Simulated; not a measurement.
**Formation energy and levels of the antisite Li_Ba in BaLiF3 (Pm-3m)**

Aim: at which Fermi levels does Li_Ba in BaLiF3 (Pm-3m) change its charge? The model is a cell of 80 host atoms with 1 Ba taken out and 1 Li put in.

Main program and level: unnamed code; place-levels on PBEsol runs: charge-transition levels and formation energies with image-charge correction and potential alignment at the atomic sites.

## (1) Set-up

The cell holds 80 atoms: 15 Ba, 17 Li and 48 F. Its edges and angles: a = 11.197 Å, b = 11.197 Å, c = 11.197 Å, α = 60.0°, β = 60.0°, γ = 60.0°. It derives from BaLiF3 (space group Pm-3m). Nearest the centre at fractional (0.500, 0.500, 0.500): Li71 at 0.00 Å, F58 at 2.80 Å, F38 at 2.80 Å, F36 at 2.80 Å, F59 at 2.80 Å, F55 at 2.80 Å, F65 at 2.80 Å, F40 at 2.80 Å.

The host's dielectric constants go in as inputs: 2.69 for the electrons alone, 15.66 with the ions, from a response run on this crystal (DFPT, PBEsol) at that run's own cell.

The cell's shortest repeat is 11.2 Å.

## (2) The runs of each charge state

A transition level is the Fermi level at which two charge states cost the same, so each charge needs its own total energy, at its own relaxed structure.

Each atom starts 0.05 Å or so off its site in a random direction: a symmetric start keeps its symmetry, and would miss off-centre moves and Jahn–Teller distortions. Forces are taken at one point at (¼, ¼, ¼). The cell holds 1 electron more than the neutral one, with a uniform background that keeps it neutral on the whole.

The sampling was tested on the host first: at the k-points planned (1x1x1 shifted 0.25 0.25 0.25) its energy lies 0.005 eV an atom from the dense-mesh value, under the bound of 0.02 eV set for this test; that bounds the host's error, not the defect's.

One of the inputs; charge, spin and start change from state to state.

Input file qm1.relax/input.yaml:

```yaml
crystal:
  lattice:
    - [0.0, 7.91722089, 7.91722089]
    - [7.91722089, 0.0, 7.91722089]
    - [7.91722089, 7.91722089, 0.0]
  atoms:
    - { symbol: Ba, position: [0.0, 0.0, 0.0] }
    - { symbol: Ba, position: [0.25, 0.25, 0.25] }
[... 1 atom line left out ...]
    - { symbol: Li, position: [0.375, 0.375, 0.375] }
[... 9 atom lines left out ...]
    - { symbol: Li, position: [0.375, 0.375, 0.875] }
[... 9 atom lines left out ...]
    - { symbol: Li, position: [0.375, 0.875, 0.375] }
[... 8 atom lines left out ...]
    - { symbol: Li, position: [0.125, 0.625, 0.625] }
[... 2 atom lines left out ...]
    - { symbol: F, position: [0.25, 0.5, 0.5] }
[... 1 atom line left out ...]
    - { symbol: F, position: [0.25, 0.75, 0.5] }
[... 1 atom line left out ...]
    - { symbol: F, position: [0.25, 0.5, 0.75] }
[... 3 atom lines left out ...]
    - { symbol: Li, position: [0.875, 0.375, 0.375] }
[... 8 atom lines left out ...]
    - { symbol: Li, position: [0.625, 0.125, 0.625] }
[... 1 atom line left out ...]
    - { symbol: F, position: [0.5, 0.25, 0.75] }
[... 2 atom lines left out ...]
    - { symbol: F, position: [0.75, 0.25, 0.5] }
    - { symbol: F, position: [0.5, 0.25, 0.5] }
[... 5 atom lines left out ...]
    - { symbol: F, position: [0.5, 0.75, 0.25] }
[... 1 atom line left out ...]
    - { symbol: F, position: [0.5, 0.5, 0.25] }
[... 2 atom lines left out ...]
    - { symbol: F, position: [0.75, 0.5, 0.25] }
    - { symbol: Li, position: [0.5, 0.5, 0.5] }
[... 1 atom line left out ...]
    - { symbol: Li, position: [0.625, 0.625, 0.625] }
[... 2 atom lines left out ...]
    - { symbol: F, position: [0.75, 0.5, 0.5] }
    - { symbol: F, position: [0.5, 0.5, 0.75] }
[... 1 atom line left out ...]
    - { symbol: F, position: [0.5, 0.75, 0.5] }
    - { symbol: F, position: [0.75, 0.5, 0.75] }
  host:
    repeats: [2, 2, 2]
    atoms:
      - { symbol: Ba, position: [0.0, 0.0, 0.0] }
      - { symbol: Ba, position: [0.5, 0.5, 0.5] }
      # ... 8 more atoms of the perfect host
total_charge: -1
basis:
  ecutwfc: 420
  xc_grid: 2
hamiltonian:
  xc: pbesol
kpoints:
  mp_grid: { grid: [1, 1, 1], shift: [0.25, 0.25, 0.25] }
scf:
  occupations: { method: fixed }
  max_iter: 100
output:
  forces: true
  charged_corrections:
    epsilon: 2.69
    static_epsilon: 15.66
    defect_position: [0.5, 0.5, 0.5]
relax:
  f_tol: 0.02
  max_steps: 80
  random_displacement: { amplitude: 0.05, seed: 9188 }
checkpoint:
  write: "../qm1.relax.run"
  compress: false
  write_wavefunctions: true
  write_every: 100000
```

Launch:

```console
$ dft run input.yaml --threads 4 --pin off --max-ram 7536MiB --backend cpu --events-out ev --progress --plain --runs-dir out
```

Defect states can disperse in a cell of this size, so the energy is taken again at a 2×2×2 shifted mesh, on the relaxed structure.

The run of this state that the levels use, under PBEsol:

Input file qm1.point/input.yaml:

```yaml
crystal:
  checkpoint: "../qm1.relax.run"
  host: checkpoint
total_charge: -1
basis:
  ecutwfc: 420
  xc_grid: 2
hamiltonian:
  xc: pbesol
kpoints:
  mp_grid: { grid: [2, 2, 2], shift: [0.5, 0.5, 0.5] }
scf:
  occupations: { method: fermi_dirac, width: 0.01 }
  max_iter: 100
output:
  forces: true
  eigenvalues: true
  charged_corrections:
    epsilon: 2.69
    static_epsilon: 15.66
    defect_position: [0.5, 0.5, 0.5]
  eigenstates: { localisation: true }
  populations: true
  band_densities: [{ bands: [v1, v1] }, { bands: [c1, c1] }]
  write_density: true
  write_potential: true
  volumetric_format: npy
  elf: true
checkpoint:
  read: "../qm1.relax.run"
  write: "../qm1.point.run"
  compress: false
  write_wavefunctions: false
  write_every: 100000
```

Relaxations under PBEsol at one point at (¼, ¼, ¼); times on 4 threads of Arm Neoverse V1, shared host:

```csv
charge,moment (μB),occupations,outcome,steps,largest displacement against the far atoms (Å),time
−1,0,fixed,converged,11,1.14,2.8 min
0,1,fixed,not converged,-,-,3.8 min
0,1,fermi-dirac,converged,11,1.12,9.8 min
```

Single points under PBEsol at a 2×2×2 shifted mesh; times on 4 threads of Arm Neoverse V1, shared host:

| charge | moment (μB) | occupations | outcome | time |
| --- | --- | --- | --- | --- |
| −1 | 0 | fermi-dirac | converged | 2.3 min |
| 0 | 1 | fermi-dirac | converged | 5.9 min |

Distances (Å) from Li71 to the nearest atoms after relaxation with PBEsol:

```
charge  moment (μB)      1.      2.      3.       4.       5.       6.
    −1            0  F 2.02  F 2.02  F 2.04   F 2.04  Li 2.88  Li 2.88
     0            1  F 1.90  F 1.90  F 1.90  Li 2.40   F 3.10   F 3.10
```

## (3) Levels against the band edges, PBEsol

A charged cell interacts with its images and the background, and its potential has another zero than the host's. place-levels removes the first by a point-charge model, screened by the static dielectric constant since the ions have relaxed around the charge, and the second by comparing potentials at atoms far from the defect.

The host is a run of the defect-free crystal in the same cutoffs, grids and k-points, so that basis and sampling errors cancel in part in the differences. Its band edges come from a run of the primitive cell that searches the zone for them. Chemical potentials are energies per atom of Ba (bcc) and Li (bcc), run with the same functional and cutoff.

Input file levels.point.yaml:

```yaml
host:
  run: host.point.run
  levels_from: { run: edges.point.run }
states: [qm1.point.run, q0_M1.point.run]
geometry_from:
  qm1.point.run: qm1.relax.run
  q0_M1.point.run: q0_M1.relax_smeared.run
chemical_potentials:
  Ba:
    energy: -5862.611346
    dataset: <sha256 of the dataset>
  Li:
    energy: -202.99658
    dataset: "<sha256 of the dataset>"
epsilon: 2.69
static_epsilon: 15.66
vertical:
  - { from: qm1.point.run, to: qm1.point_neutral.run }
```

Launch:

```console
$ dft place-levels levels.point.yaml -- --threads 4 --pin off --max-ram 7536MiB
```

Numbers of over 12 decimals in the logs are rounded to 6 here.

Output:

```text
[... repeated set-up lines and file paths are left out, and long positions are rounded to six places ...]
(0/-1) 0.282 eV above the valence edge, 6.335 eV under the conduction edge
formation energy of charge 0: +6.939 eV with the Fermi level at the valence edge
formation energy of charge -1: +7.221 eV with the Fermi level at the valence edge
vertical -1 to 0: no energy, since no alignment is typed
  the change from vertical[0].from (qm1.point.run) to vertical[0].to (qm1.point_neutral.run): by its potential at epsilon 2.69 it stands at 0.740 0.261 0.740, with an rms radius of about 6.1 Å (3.6 3.3 3.6 Å across the planes of the cell's vectors); [...]
  edges by pbesol of host.levels_from (edges.point.run), its mesh sampled to repeats of 27.71 Å (the valence edge +0.014 eV and the conduction edge -0.190 eV from those of the host's own run), gap 6.617 eV; the host is sampled to repeats of 22.39 Å
  the defect's cells are sampled to repeats of 22.39 Å, like sampling
  charge 0: +0.000 eV for its dipole among its images, +0.000 omitted
  states[1] (q0_M1.point.run): levels filled in part (TS 0.009 eV): its energy is of no whole electron's
  charge -1: -129946.8084 eV with its correction of +0.679 eV, at epsilon 15.66, aligned at sites: -0.3791 eV, mean over 29 atomic sites at or beyond 5.60 Å from the defect at [0.5000, 0.5000, 0.5000], with -0.000000 for the charge's moments and without [...]
  of states[1] (q0_M1.point.run): its alignment with the host at atomic sites is doubtful: the mean over the far sites moves by +0.0550 eV from their farther parts to their nearer, more than 0.05 eV. [...]
  of states[0] (qm1.point.run): it parts from the run at its places by a charge that spreads by about 3.6 Å along one vector (1.6 Å or more is wide), by its potential at epsilon 2.69, taken for that of held ions (one typed too small widens it), where the cell [...]
  of vertical[0].from (qm1.point.run): its displacements don't fall off away from the defect: farther atoms stand 0.028 Å off the host's places. [...]
  vertical[0].to (qm1.point_neutral.run): levels filled in part (TS 0.009 eV): its energy is of no whole electron's
  of vertical[0].to (qm1.point_neutral.run): its displacements don't fall off away from the defect: farther atoms stand 0.028 Å off the host's places. [...]
```

The job ended after 0.28 s (4 threads of Arm Neoverse V1, shared host).

Levels between the charges placed, in eV above the valence top:

```csv
,gap (eV),(0/−1)
PBEsol,6.62,0.28
```

Corrections by state:

```
charge  moment (μB)  image terms and alignment (eV)  band filling (eV)  ε used  over the lowest of its charge, as the program ranks them, band filling apart (eV)
     0          1.0                           0.000                  -       -                                                                              0.000
    −1          0.0                           0.679                  -   15.66                                                                              0.000
```

The charged structures listed were also run neutral, and place-levels reads from each pair, by the potential or the spins, how wide the charge is by which they differ; that can be the carrier of either run.

```
charge  rms radius (Å)  spread where it is widest against the cell (Å)  wide from (Å)  reading
    −1             6.1                                            3.63           1.58     wide
```

The neutral runs of these pairs need not share the spin of the lowest neutral state, and very wide values only mean spread over the cell.

From the program's caveats on the states, each cut to its opening words:

- charge 0 (1 μB): its alignment with the host at atomic sites is doubtful: the mean over the far sites moves by +0.0550 eV from their farther parts to their nearer, more than [...]
- charge 0 (1 μB): its displacements don't fall off away from the defect: farther atoms stand 0.019 Å off the host's places
- charge −1: it parts from the run at its places by a charge that spreads by about 3.6 Å along one vector (1.6 Å or more is wide), by its potential at epsilon 2.69, taken [...]
- charge −1: the far atoms show a dipole or second moment of the defect's charge, for which the correction takes or leaves out 0.167 eV: further moments aren't read, and [...]
- charge −1: its displacements don't fall off away from the defect: farther atoms stand 0.028 Å off the host's places

Chemical potentials of the elements' reference phases, run alike. Formation energy by charge state (elemental references; gap 6.62 eV):

| charge | at valence top (eV) | at conduction bottom (eV) | correction included (eV) |
| --- | --- | --- | --- |
| 0 | 6.94 | 6.94 | 0.00 |
| −1 | 7.22 | 0.60 | 0.68 |

```csv
Fermi level (eV),lowest formation energy (eV)
0.00,6.94
0.60,6.62
1.20,6.02
1.80,5.42
2.40,4.82
3.01,4.22
3.61,3.61
4.21,3.01
4.81,2.41
5.41,1.81
6.02,1.21
6.62,0.60
```

## (4) Another choice

The levels are placed again with one choice changed, to see how much they rest on it.

levels.try0.yaml is levels.point.yaml with these lines changed:

```diff
-static_epsilon: 15.66
+static_epsilon: 2.69
```

Launch:

```console
$ dft place-levels levels.try0.yaml -- --threads 4 --pin off --max-ram 7536MiB
```

Output:

```text
(0/-1) 0.563 eV above the valence edge, 6.054 eV under the conduction edge
formation energy of charge 0: +6.939 eV with the Fermi level at the valence edge
formation energy of charge -1: +7.502 eV with the Fermi level at the valence edge
vertical -1 to 0: no energy, since no alignment is typed
[...]
[... the lines on each state left out ...]
```

Run time: 0.28 s. Hardware: 4 threads of Arm Neoverse V1, shared host.

The change: the electronic dielectric constant for relaxed ions.

Levels in eV above the valence top; the changed ones are not the defect's:

|  | gap (eV) | (0/−1) |
| --- | --- | --- |
| changed | 6.62 | 0.56 |
| as set up | 6.62 | 0.28 |

The largest shift is 0.28 eV.

## (5) Results

* gap of the host: 6.62 eV (PBEsol)
* level (0/minus 1): 0.28 eV above the valence top
* lowest of the charges placed, just above the valence top (0.02 eV): 0
* lowest of the charges placed, just below the conduction bottom (0.02 eV): −1
* lowest formation energy at mid-gap of the charges run, elemental references: 3.91 eV

Of the charges placed (−1 and 0), the lowest changes at 0.28 eV (0/−1) above the valence top, in a gap of 6.62 eV. (0/−1) lies nearer to a band edge than the share of the finite-size correction in it (0.68 eV), and that correction holds for a localised charge alone. Charges above 0 and below −1 were not placed, so these runs say nothing of levels that involve them. States placed: 0 at 1 μB; −1 at 0 μB. Other spin states or structures, where not listed, weren't placed. At charge −1 and 0 the atom put in ends up to 1.1 Å from its starting place, so the name tells the start alone and the levels can join different sites. The program doubts the alignment of potentials for at least one state, a sign that the cell is small. Limits: PBEsol makes the gap too small and tends to spread out bound carriers; where a gas molecule sets a chemical potential or the host's formation energy, its binding is uncorrected; spin–orbit coupling, which can matter with heavy atoms, is left out.

[Logs are printed without paths, hosts, clocks, repeated set-up lines and the standing remarks that a program may print on its own settings, such as how far it seeks lower states.]

[Hosts, paths, dates, database ids (printed as entryN), source tags and the programs' standing remarks are cut or masked in the printed files.]

[Where a table of states has a column of steps, it counts the stored structures, which are thinned; the runs took as many ionic steps or more.]

[A defect's name tells the site on which it was built; relaxed atoms can leave that site.]

[For some hosts the program warned that the k-mesh of the response run may be too coarse for force constants and the static dielectric constant; such warnings are not shown here.]
